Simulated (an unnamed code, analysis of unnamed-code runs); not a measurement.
# The complex SnV (split vacancy) in C (Fd-3m) at charge 0, part 2 of 2

Aim: the structure, spin and electronic states of SnV (split vacancy) in C (Fd-3m) with charge 0. The model is a cell of 64 host atoms with 2 C taken out and 1 Sn put in.

unnamed code; plane-wave PAW DFT, r2SCAN; relaxation and single points of a defect supercell.

So far. Step 2 (Relaxation, r2SCAN): Neighbours of the added atoms: Sn63: C59 2.09, C22 2.09, C37 2.09 Å.

## Step 3: Single point on the relaxed structure

Level of this step: plane-wave PAW DFT, r2SCAN; single point of a neutral defect supercell on the structure relaxed with r2SCAN (unnamed code).

Defect states can disperse in a cell of this size, so the energy is taken again at a 2×2×2 shifted mesh, on the relaxed structure. This run also reports how far each state near the gap is spread, and the spin density at the nuclei.

The sampling is now a 2×2×2 shifted mesh.

Input file q0_M2.point/input.yaml:

```yaml
crystal:
  checkpoint: "../q0_M2.relax_smeared.run"
  host: checkpoint
basis:
  ecutwfc: 500
  xc_grid: 2
hamiltonian:
  xc: r2scan
kpoints:
  mp_grid: { grid: [2, 2, 2], shift: [0.5, 0.5, 0.5] }
magnetization:
  spin_polarized: true
  initial_magnetization: 2
  spin_locking: { lock_magnetization: hard }
scf:
  occupations: { method: fermi_dirac, width: 0.01 }
  max_iter: 100
output:
  forces: true
  eigenvalues: true
  charged_corrections:
    epsilon: 5.87
    static_epsilon: 5.87
    defect_position: [0.4375, 0.4375, 0.5625]
  eigenstates: { localisation: true }
  populations: true
  efg: {}
  band_densities: [{ bands: [v1, v1] }, { bands: [c1, c1] }]
  write_density: true
  write_potential: true
  volumetric_format: npy
checkpoint:
  read: "../q0_M2.relax_smeared.run"
  write: "../q0_M2.point.run"
  compress: false
  write_wavefunctions: false
  write_every: 100000
```

On the command line:

```sh
dft run input.yaml --threads 4 --pin off --max-ram 8478MiB --backend cpu --events-out ev --progress --plain --runs-dir out
```

Numbers of over 12 decimals in the logs are rounded to 6 here.

Log:

```text
[...]
Warning: the atoms were moved onto the symmetric positions of the space group found under crystal.symmetry.tolerance 1.0e-5 (fractional; [...]
[...]
Warning: checkpoint.read: the run can stay near the saved state's solution: 56 site(s) moved relative to the saved geometry (max |Δs| = 4.691e-6 fractional); [...]
crystal.checkpoint: the structure is that of <dir>, a `relax` run, at its step 5: its result, under r2scan at a charge of 0 e; 63 atoms read, 0 with a starting moment; crystal.structure_sha256 for this input is
Sn: output.efg is read without spin–orbit coupling, which moves field gradients at and beside such atoms by some per cent and up to a factor of two; PAW files take it under magnetization.noncollinear and magnetization.spin_orbit
[...]
Crystal: 63 atoms, lattice volume = 361.023 Å³
Basis set: ecut = 500 eV, 9093 PW (Γ), exchange–correlation on 108×108×108 points (8 copies of the dense FFT grid, shifted against one another)
Bands: 195, of which v1, the nominal top of the filled ones, is band 131 counted from 1 (130 counted from 0)
Symmetry: 2 space group operations
[...]
k-points: 3 of 8 (time reversal used)
[...]
Starting moments: Σ|m| = 2 μB on 63 of 63 sites; this step starts from the density that it was given
[...]
SCF iter   9: F=-21624.211315 eV  HF=-21624.211315 eV  |F-HF|=3.46e-8  |Δ(HF+E_count)|=   1.67e-7  Δρ=2.57e-6 (↑2.51e-6 ↓2.57e-6)  dr2=5.68e-8  dr2_τ=6.52e-10  dr2_m=6.62e-10  M=2.000 μB ∫|m|=2.331 μB  ethr=3.82e-11  ⟨swp⟩=11.0  Hψ=7274  notcnv=0
SCF 1 converged in 9 iterations: F = -21624.211315 eV  dr2 = 5.68e-8
[...]
this state was not tested for a lower state beside it, because the mixer in use, unlike msr1, does not test its closes by its own steps (another_mixer; see scf.mixing.algorithm and scf.lower_state_search)
SCF converged after 9 iterations
Magnetization: 2.0000 μB (132.0000 up, 130.0000 down)
Absolute magnetization: 2.3456 μB (∫|ρ↑−ρ↓|, with the PAW one-centre terms)
[...]
Per-site moments (μB) at R_I (Å): [(0.00341792, 0.632578), (0.011161, 0.625964), (0.011162, 0.625966), [... 60 left out ...]
Free energy (F): -21624.211315 eV
[...]
Internal energy: -21624.211315 eV  (E = F + TS)
E sigma→0 (E₀):  -21624.211315 eV
Fermi energy:    14.934770 (↑ 16.862587, ↓ 14.420833) eV
[...]
--- Forces (eV/Å), atoms counted from 1 ---
  atom   1  C      0.02293324     0.02332130    -0.02293324
  atom   2  C      0.05475531     0.10946023    -0.01693654
  [... 9 atoms left out ...]
  atom  12  C      0.24445011     0.24463214     0.04580800
  [... 9 atoms left out ...]
  atom  22  C      0.04715662    -0.24366351     0.24387359
  [... 3 atoms left out ...]
  atom  26  C      0.24494124    -0.04633275    -0.24494124
  [... 10 atoms left out ...]
  atom  37  C     -0.24339595     0.04759589     0.24339595
  [... 3 atoms left out ...]
  atom  41  C     -0.04580800     0.24463214    -0.24445011
  [... 1 atom left out ...]
  atom  43  C      0.05995495    -0.03335543     0.03126561
  atom  44  C      0.03304284    -0.05952161    -0.03120507
  atom  45  C      0.03301904     0.03167569     0.05948638
  [... 13 atoms left out ...]
  atom  59  C     -0.24387359    -0.24366351    -0.04715662
  [... 3 atoms left out ...]
  atom  63  Sn    -0.00016218    -0.00444578     0.00016218
  max |Σ_I F_I| component: 7.09e-3 eV/Å
--- PAW observables at the nuclei: V_zz in 10²¹ V/m², potentials from the cell's mean, atoms counted from 1 ---
  [... 22 lines on atoms farther from the defect left out ...]
  atom  12  C  V_zz =    -1.827634   η = 0.0642   by run symmetry: allowed
            electrostatic potential = -420.688171 V   contact ρ = 864.360221 e/Å³   contact ρ_s (e/Å³): all electrons +0.531317, valence +0.751029
  [... 18 lines on atoms farther from the defect left out ...]
  atom  22  C  V_zz =    -1.829660   η = 0.0635   by run symmetry: allowed
[...]
atom  26  C  V_zz =    -1.828438   η = 0.0642   by run symmetry: allowed
[...]
atom  37  C  V_zz =    -1.828772   η = 0.0634   by run symmetry: allowed
[...]
atom  41  C  V_zz =    -1.827634   η = 0.0642   by run symmetry: allowed
[...]
atom  43  C  V_zz =    -0.349189   η = 0.4422   by run symmetry: allowed
[...]
atom  44  C  V_zz =    -0.349020   η = 0.4411   by run symmetry: allowed
[...]
atom  45  C  V_zz =    -0.349177   η = 0.4411   by run symmetry: allowed
[...]
atom  59  C  V_zz =    -1.829660   η = 0.0635   by run symmetry: allowed
[...]
atom  63  Sn V_zz =    -5.533398   η = 0.0002   by run symmetry: allowed
[...]
--- Band table (eV; the first three rows and the last of 6) ---
[...]
[... further k-points left out ...]
--- Löwdin populations: 63 sites ---
  site symbol       q [e]    m [muB]
     0      C      3.9818     0.0056
     1      C      3.9798     0.0177
  [... 9 atoms left out ...]
    11      C      4.2204     0.2887
  [... 9 atoms left out ...]
    21      C      4.2205     0.2883
  [... 3 atoms left out ...]
    25      C      4.2205     0.2886
  [... 10 atoms left out ...]
    36      C      4.2205     0.2883
  [... 3 atoms left out ...]
    40      C      4.2204     0.2887
  [... 1 atom left out ...]
    42      C      3.9869    -0.0032
    43      C      3.9869    -0.0033
    44      C      3.9869    -0.0033
  [... 13 atoms left out ...]
    58      C      4.2205     0.2883
  [... 3 atoms left out ...]
    62     Sn     12.6340    -0.1081
  spilling = 0.003922 (of n_electrons = 262.000000)
--- Band densities, each state counted as filled ---
  window                                       electrons  max residual (eV)  cut levels
  bands: [v1, v1]                    1.000000 + 1.000000             4.2e-4           2
  bands: [c1, c1]                    1.000000 + 1.000000             3.2e-4           2
```

It took 72 s on 4 threads of Arm Neoverse V2, shared host; peak memory 2.2 GiB.

Under r2SCAN at a 2×2×2 shifted mesh the largest force component on this structure is 0.24 eV/Å, so it isn't at rest in these settings.

From eigenstates.tsv, first k-point; energies on the run's zero. The participation number counts the atoms that a state is spread over, of 63; bands count from 0.

| spin | band | energy (eV) | occupation | participation | largest share on | share |
| --- | --- | --- | --- | --- | --- | --- |
| down | 124 | 11.762 | 1.00 | 55.6 | C14 | 0.02 |
| down | 125 | 12.105 | 1.00 | 38.3 | C22 | 0.06 |
| down | 126 | 12.659 | 1.00 | 53.3 | C24 | 0.03 |
| down | 127 | 12.869 | 1.00 | 42.7 | C12 | 0.07 |
| down | 128 | 13.045 | 1.00 | 24.4 | C12 | 0.11 |
| down | 129 | 13.335 | 1.00 | 19.3 | Sn63 | 0.09 |
| down | 130 | 15.007 | 0.00 | 10.5 | C12 | 0.20 |
| down | 131 | 15.721 | 0.00 | 11.8 | C22 | 0.14 |
| down | 132 | 19.044 | 0.00 | 59.2 | C21 | 0.02 |
| down | 133 | 19.069 | 0.00 | 55.2 | C8 | 0.03 |
| down | 134 | 19.190 | 0.00 | 57.7 | C1 | 0.03 |
| up | 126 | 12.514 | 1.00 | 17.9 | C12 | 0.14 |
| up | 127 | 12.526 | 1.00 | 49.6 | C22 | 0.03 |
| up | 128 | 12.851 | 1.00 | 27.8 | C22 | 0.08 |
| up | 129 | 12.886 | 1.00 | 58.2 | C18 | 0.03 |
| up | 130 | 14.104 | 1.00 | 11.3 | C12 | 0.19 |
| up | 131 | 14.863 | 1.00 | 13.8 | C22 | 0.13 |
| up | 132 | 18.994 | 0.00 | 59.4 | C21 | 0.02 |
| up | 133 | 19.035 | 0.00 | 55.3 | C8 | 0.03 |
| up | 134 | 19.142 | 0.00 | 58.3 | C1 | 0.03 |
| up | 135 | 19.346 | 0.00 | 60.9 | C13 | 0.02 |
| up | 136 | 19.367 | 0.00 | 62.2 | Sn63 | 0.02 |

Under r2SCAN at the first k-point of a 2×2×2 shifted mesh, the highest filled state is spin up, spread over 14 of 63 atoms, and the lowest empty one, 0.14 eV above it, is spin down, spread over 11 of 63 atoms.

Valence electrons by atom (Löwdin), nearest atoms first, with the excess over far atoms of the same element, which can also hold differences between inequivalent host sites (the log counts sites from 0):

| atom | distance from the centre (Å) | electrons | excess |
| --- | --- | --- | --- |
| Sn63 | 0.00 | 12.634 | - |
| C41 | 2.09 | 4.220 | 0.239 |
| C37 | 2.09 | 4.221 | 0.239 |
| C59 | 2.09 | 4.221 | 0.239 |
| C12 | 2.09 | 4.220 | 0.239 |
| C26 | 2.09 | 4.220 | 0.239 |
| C22 | 2.09 | 4.221 | 0.239 |
| C44 | 2.68 | 3.987 | 0.005 |

The largest moments in the atoms' spheres: C41 0.14, C12 0.14, C26 0.14, C37 0.14, C22 0.14, C59 0.14 μB.

Isotropic hyperfine couplings from the contact spin densities (Fermi contact term with core polarisation, no dipolar part), the largest:

| atom | isotope | distance from the centre (Å) | contact spin density (e/Å³) | A (MHz) |
| --- | --- | --- | --- | --- |
| Sn63 | 119Sn | 0.00 | -8.25 | 1025.1 |
| C12 | 13C | 2.09 | 0.531 | 44.3 |
| C41 | 13C | 2.09 | 0.531 | 44.3 |
| C26 | 13C | 2.09 | 0.531 | 44.2 |
| C37 | 13C | 2.09 | 0.529 | 44.1 |
| C22 | 13C | 2.09 | 0.529 | 44.0 |
| C59 | 13C | 2.09 | 0.529 | 44.0 |
| C39 | 13C | 4.44 | 0.151 | 12.5 |
| C9 | 13C | 4.44 | 0.151 | 12.5 |
| C32 | 13C | 4.44 | 0.151 | 12.5 |

Spin density in the ab plane at fractional z = 0.563, through the centre, with atoms of C and Sn within 0.45 Å of it.

Ten even steps from '0' (-0.01 e/Å³) to '9' (0.19 e/Å³), each cell a mean:
```
01000000000000000000
00000000000000001100
00000000000000001110
00000000000000001110
00000000000000000000
00000000000110000000
00000000001452000000
00000000002695100000
00000000001464100000
00000000110121000000
00000001551000000000
00000001451000000000
00001210110000000000
00013641000000000000
00014962000000000000
00001431000000000000
00000110000000000000
00000000000000000000
11000000000000000001
11000000000000000000
```
Columns run along a (7.1 Å), rows up along b (7.1 Å). Atoms in or near the plane, at fractional coordinates: C at (0.00, 0.00), C at (0.13, 0.13), C at (0.00, 0.50), C at (0.37, 0.88), C at (0.50, 0.00), C at (0.88, 0.38), C at (0.75, 0.75), C at (0.88, 0.88), Sn at (0.44, 0.44).

Valence density in the ab plane at fractional z = 0.563, through the centre, with atoms of C and Sn within 0.45 Å of it. It is the smooth field of the valence electrons, not physical close to the nuclei.

Values in units of 1e0 e/Å³, 11 rows by 16 columns, each cell a mean:
```
1.0 0.5 0.2 0.2 0.4 0.8 1.3 1.5 1.0 0.5 0.2 0.2 0.3 0.7 1.3 1.5
0.3 0.2 0.3 0.5 1.0 1.4 1.3 0.8 0.3 0.2 0.2 0.5 1.0 1.4 1.3 0.8
0.2 0.4 0.8 1.3 1.4 1.0 0.5 0.2 0.2 0.3 0.7 1.3 1.5 1.1 0.5 0.3
0.5 1.0 1.4 1.3 0.7 0.3 0.2 0.2 0.3 0.7 1.3 1.4 0.9 0.4 0.2 0.2
1.2 1.4 1.0 0.5 0.3 0.3 0.6 0.8 0.6 0.8 0.8 0.5 0.2 0.2 0.3 0.7
1.3 0.8 0.4 0.2 0.3 1.2 5.8 8.2 2.6 0.6 0.3 0.2 0.2 0.4 0.9 1.4
0.6 0.3 0.2 0.2 0.4 1.4 6.3 8.9 2.7 0.5 0.2 0.2 0.6 1.1 1.5 1.2
0.2 0.2 0.3 0.6 0.8 0.7 0.8 0.8 0.4 0.3 0.4 0.7 1.3 1.4 0.9 0.5
0.3 0.6 1.2 1.4 1.0 0.5 0.2 0.2 0.3 0.5 1.0 1.4 1.2 0.7 0.3 0.2
0.8 1.3 1.5 1.1 0.4 0.2 0.2 0.3 0.7 1.2 1.4 1.1 0.5 0.3 0.2 0.3
1.4 1.3 0.7 0.4 0.2 0.2 0.5 1.0 1.4 1.3 0.8 0.4 0.2 0.2 0.5 1.0
```
Columns run along a (7.1 Å), rows up along b (7.1 Å). Atoms in or near the plane, at fractional coordinates: C at (0.00, 0.00), C at (0.13, 0.13), C at (0.00, 0.50), C at (0.37, 0.88), C at (0.50, 0.00), C at (0.88, 0.38), C at (0.75, 0.75), C at (0.88, 0.88), Sn at (0.44, 0.44).

Electrostatic potential energy in the ab plane at fractional z = 0.563, through the centre, with atoms of C and Sn within 0.45 Å of it. With pseudopotentials it is smooth inside the atoms' cores, unlike the true potential.

Ten even steps from '_' (-26 eV) to '@' (15 eV), each cell a mean:
```
::**@@@@@@@@%%##**--..**@@@@@@@@%%##**--
##%%@@@@@@@@++..--**##%%@@@@@@@@**::--**
@@@@@@@@%%%%==__::##@@@@@@@@@@%%++__::##
@@@@@@%%++==**++**%%@@@@@@%%++==++++**%%
@@@@@@##..__++%%@@@@@@@@@@##..__==%%@@@@
@@%%****==--##@@@@@@@@@@##**::..++@@@@@@
%%++..--####%%@@@@@@@@%%++==**##%%@@@@@@
%%==__--##@@@@%%%%%%@@%%++++%%@@@@@@@@%%
==**++**%%@@%%**++++**%%%%%%@@@@@@@@%%++
__==%%@@@@@@**++%%%%****@@@@@@@@@@@@##..
::**@@@@@@%%++%%@@@@%%++%%@@@@@@%%##**--
##%%@@@@@@%%++%%@@@@%%++%%@@@@@@**::--**
@@@@@@@@@@@@##**%%%%++**%%@@@@%%++__::##
@@@@@@@@%%%%%%##++++**%%@@%%**++**++++%%
@@@@@@%%++++%%@@%%%%@@@@@@##--__==%%@@@@
@@%%****++++%%@@@@@@@@%%####==..++%%@@@@
@@++..::**%%@@@@@@@@@@**----**##%%@@@@@@
%%==__..##@@@@@@@@@@%%++__..**@@@@@@@@@@
==++==++%%@@@@@@%%**==++==++%%@@@@@@%%**
__==%%@@@@@@@@@@##..__==%%%%@@@@@@@@##..
```
Columns run along a (7.1 Å; values clipped at the 3rd and 97th percentile), rows up along b (7.1 Å). Atoms in or near the plane, at fractional coordinates: C at (0.00, 0.00), C at (0.13, 0.13), C at (0.00, 0.50), C at (0.37, 0.88), C at (0.50, 0.00), C at (0.88, 0.38), C at (0.75, 0.75), C at (0.88, 0.88), Sn at (0.44, 0.44).

## Step 4: A twin run

The first relaxation is repeated from another random start, with a change in its input.

Input file q0_M2.try0/input.yaml:

```yaml
crystal:
  lattice:
    - [7.1205178, 0.0, 0.0]
    - [0.0, 7.1205178, 0.0]
    - [0.0, 0.0, 7.1205178]
  atoms:
    - { symbol: C, position: [0.0, 0.0, 0.0] }
    - { symbol: C, position: [0.0, 0.25, 0.25] }
[... 4 atom lines left out ...]
    - { symbol: C, position: [0.375, 0.125, 0.375] }
[... 4 atom lines left out ...]
    - { symbol: C, position: [0.25, 0.25, 0.5] }
[... 9 atom lines left out ...]
    - { symbol: C, position: [0.375, 0.625, 0.375] }
[... 3 atom lines left out ...]
    - { symbol: C, position: [0.25, 0.5, 0.75] }
[... 10 atom lines left out ...]
    - { symbol: C, position: [0.625, 0.375, 0.375] }
[... 3 atom lines left out ...]
    - { symbol: C, position: [0.5, 0.25, 0.75] }
[... 1 atom line left out ...]
    - { symbol: C, position: [0.75, 0.25, 0.5] }
    - { symbol: C, position: [0.625, 0.125, 0.625] }
[... 11 atom lines left out ...]
    - { symbol: C, position: [0.5, 0.75, 0.75] }
    - { symbol: C, position: [0.75, 0.5, 0.75] }
[... 1 atom line left out ...]
    - { symbol: C, position: [0.625, 0.625, 0.625] }
[... 3 atom lines left out ...]
    - { symbol: Sn, position: [0.4375, 0.4375, 0.5625] }
  host:
    repeats: [2, 2, 2]
    atoms:
      - { symbol: C, position: [0.0, 0.0, 0.0] }
      - { symbol: C, position: [0.0, 0.5, 0.5] }
      # ... 6 more atoms of the perfect host
basis:
  ecutwfc: 500
  xc_grid: 2
hamiltonian:
  xc: r2scan
kpoints:
  mp_grid: { grid: [1, 1, 1] }
magnetization:
  spin_polarized: true
  initial_magnetization: 2
  spin_locking: { lock_magnetization: hard }
scf:
  occupations: { method: cold, width: 0.3 }
  max_iter: 100
output:
  forces: true
  charged_corrections:
    epsilon: 5.87
    static_epsilon: 5.87
    defect_position: [0.4375, 0.4375, 0.5625]
relax:
  f_tol: 0.01
  max_steps: 40
  random_displacement: { amplitude: 0.05, seed: 6671 }
```

Log:

```text
[...]
Crystal: 63 atoms, lattice volume = 361.023 Å³
Basis set: ecut = 500 eV, 9093 PW (Γ), exchange–correlation on 108×108×108 points (8 copies of the dense FFT grid, shifted against one another)
Bands: 195, of which v1, the nominal top of the filled ones, is band 131 counted from 1 (130 counted from 0)
Symmetry: 1 space group operations
k-points: 1
[...]
Starting moments: Σ|m| = 2 μB on 63 of 63 sites
[...]
SCF iter   1: F=—  HF=-21618.855749 eV  |F-HF|=—  |Δ(HF+E_count)|=         —  Δρ=7.39e-2 (↑7.39e-2 ↓6.93e-2)  dr2=5.96e1  dr2_τ=3.96e0  dr2_m=1.19e-1  M=1.991 μB ∫|m|=1.993 μB  β_m=1.20  ethr=3.10e-3  ⟨swp⟩=9.0  Hψ=2164  notcnv=0
[...]
SCF iter  11: F=-21611.732116 eV  HF=-21611.732111 eV  |F-HF|=5.44e-6  |Δ(HF+E_count)|=   1.71e-5  S|Δr|=   1.39e-9  Δρ=1.26e-5 (↑1.23e-5 ↓1.26e-5)  dr2=8.67e-7  dr2_τ=1.36e-8  dr2_m=8.14e-9  M=2.000 μB ∫|m|=2.288 μB  ethr=9.54e-10  ⟨swp⟩=4.0  Hψ=944  notcnv=0
SCF 1 converged in 11 iterations: F = -21611.732116 eV  dr2 = 8.67e-7
[...]
relax step   1: F+E_penalty+E_count = -21611.73211778 eV  Δ(F+E_penalty+E_count) = +0.000e0 eV  max|allowed force component| = 7.979e0 eV/Å  Δτ_max = 0.0000 Å  (11 SCF iters, dr2 threshold 2.50e-6 eV, accepted)
[...]
relax step   2: F+E_penalty+E_count = -21618.47745364 eV  Δ(F+E_penalty+E_count) = -6.745e0 eV  max|allowed force component| = 2.167e0 eV/Å  Δτ_max = 0.1988 Å  (8 SCF iters, dr2 threshold 1.00e-4 eV, accepted)
[...]
atom  22  C      0.00007056     0.00017406    -0.00050819
  [... 3 atoms left out ...]
  atom  26  C      0.00018470     0.00023093    -0.00039834
  atom  27  C      0.00043579    -0.00008707     0.00052987
  [... 9 atoms left out ...]
  atom  37  C      0.00065545    -0.00002666    -0.00089374
  [... 3 atoms left out ...]
  atom  41  C      0.00032764    -0.00062764    -0.00029326
  [... 1 atom left out ...]
  atom  43  C     -0.00023993     0.00030528     0.00030009
  atom  44  C      0.00008197     0.00004183     0.00007360
  [... 14 atoms left out ...]
  atom  59  C      0.00042750     0.00050960    -0.00039962
  [... 3 atoms left out ...]
  atom  63  Sn     0.00020034     0.00023137    -0.00022477
  max |Σ_I F_I| component: 5.60e-3 eV/Å
--- Band table (eV) ---
[...]
--- Relaxed structure (5 steps of the walk, 5 accepted, 0 SCFs on fresh bases) ---
  F+E_penalty+E_count = -21619.41587278 eV   max|allowed force component| = 7.883e-4 eV/Å
  atoms:
    - { symbol: C, position: [0.001122, 0.000913, -0.000392] }
    - { symbol: C, position: [-0.001791, 0.249158, 0.246643] }
    [... 9 atoms left out ...]
    - { symbol: C, position: [0.238589, 0.238381, 0.481436] }
    [... 9 atoms left out ...]
    - { symbol: C, position: [0.356563, 0.637066, 0.363455] }
    [... 3 atoms left out ...]
    - { symbol: C, position: [0.238590, 0.519083, 0.762137] }
    - { symbol: C, position: [0.244455, 0.755245, 0.498469] }
    [... 9 atoms left out ...]
    - { symbol: C, position: [0.637272, 0.356353, 0.363457] }
    [... 3 atoms left out ...]
    - { symbol: C, position: [0.519290, 0.238388, 0.762137] }
    [... 1 atom left out ...]
    - { symbol: C, position: [0.755455, 0.244247, 0.498470] }
    - { symbol: C, position: [0.631398, 0.120199, 0.627129] }
    [... 14 atoms left out ...]
    - { symbol: C, position: [0.637273, 0.637063, 0.644168] }
    [... 3 atoms left out ...]
    - { symbol: Sn, position: [0.437933, 0.437726, 0.562793] }
[key lines of the parts left out:]
SCF converged after 2 iterations
Magnetization: 2.0000 μB (132.0000 up, 130.0000 down)
Free energy (F): -21619.415872 eV
Fermi energy:    15.557070 (↑ 17.054190, ↓ 14.980479) eV
```

It took 59 s on 4 threads; peak memory 0.92 GiB; 3.7 min of CPU time.

What was changed: wide smearing. The energy stays within 0.1 meV, so this change doesn't matter here.

From the caveats of place-levels on the r2SCAN run of this state at a 2×2×2 shifted mesh, each cut to its opening words:

- charge 0 (2 μB): flagged: stability check not made

## Step 5: Outcome

```json
{
 "charge": "0",
 "total moment": "2.00 μB, locked in the input",
 "energy gained in the first finished relaxation of this state as set up": "7.95 eV, from the start as set up",
 "largest displacement from the places given at the start": "0.18 Å",
 "atoms nearest to the centre": "Sn 0.00, C 2.09, C 2.09, C 2.09, C 2.09, C 2.09, C 2.09 Å",
 "highest filled state at the first k-point": "spin up, spread over 14 of 63 atoms",
 "lowest empty state at the first k-point": "0.14 eV above it, spin down, spread over 11 of 63 atoms"
}
```

In words: At charge 0 the cell relaxes by 7.95 eV from its start (a figure that depends in part on that start) in its first finished relaxation; after the last one (r2SCAN) atoms stand up to 0.18 Å from the places given at the start; at the first k-point the highest filled state is spread over 14 of 63 atoms and the lowest empty one lies 0.14 eV above it. place-levels (r2SCAN) holds charge 0 at 2 μB, and puts (0/−1) at 1.61 eV above the valence top, with a gap of 4.36 eV. The energy fell by 7.950 eV from the randomly displaced start; against the sites as typed, C22 ends farthest off, by 0.18 Å, once the mean shift is taken out. What this leaves open: the images are only 7.1 Å apart; r2SCAN makes the gap too small and tends to spread out bound carriers; spin–orbit coupling, which can matter with heavy atoms, is left out; force components of up to 0.24 eV/Å remain in a run at the final settings.

[Logs are printed without paths, hosts, clocks, repeated set-up lines and the standing remarks that a program may print on its own settings, such as how far it seeks lower states.]

[Hosts, paths, dates, database ids (printed as entryN), source tags and the programs' standing remarks are cut or masked in the printed files.]

[A defect's name tells the site on which it was built; relaxed atoms can leave that site.]

[For some hosts the program warned that the k-mesh of the response run may be too coarse for force constants and the static dielectric constant; such warnings are not shown here.]
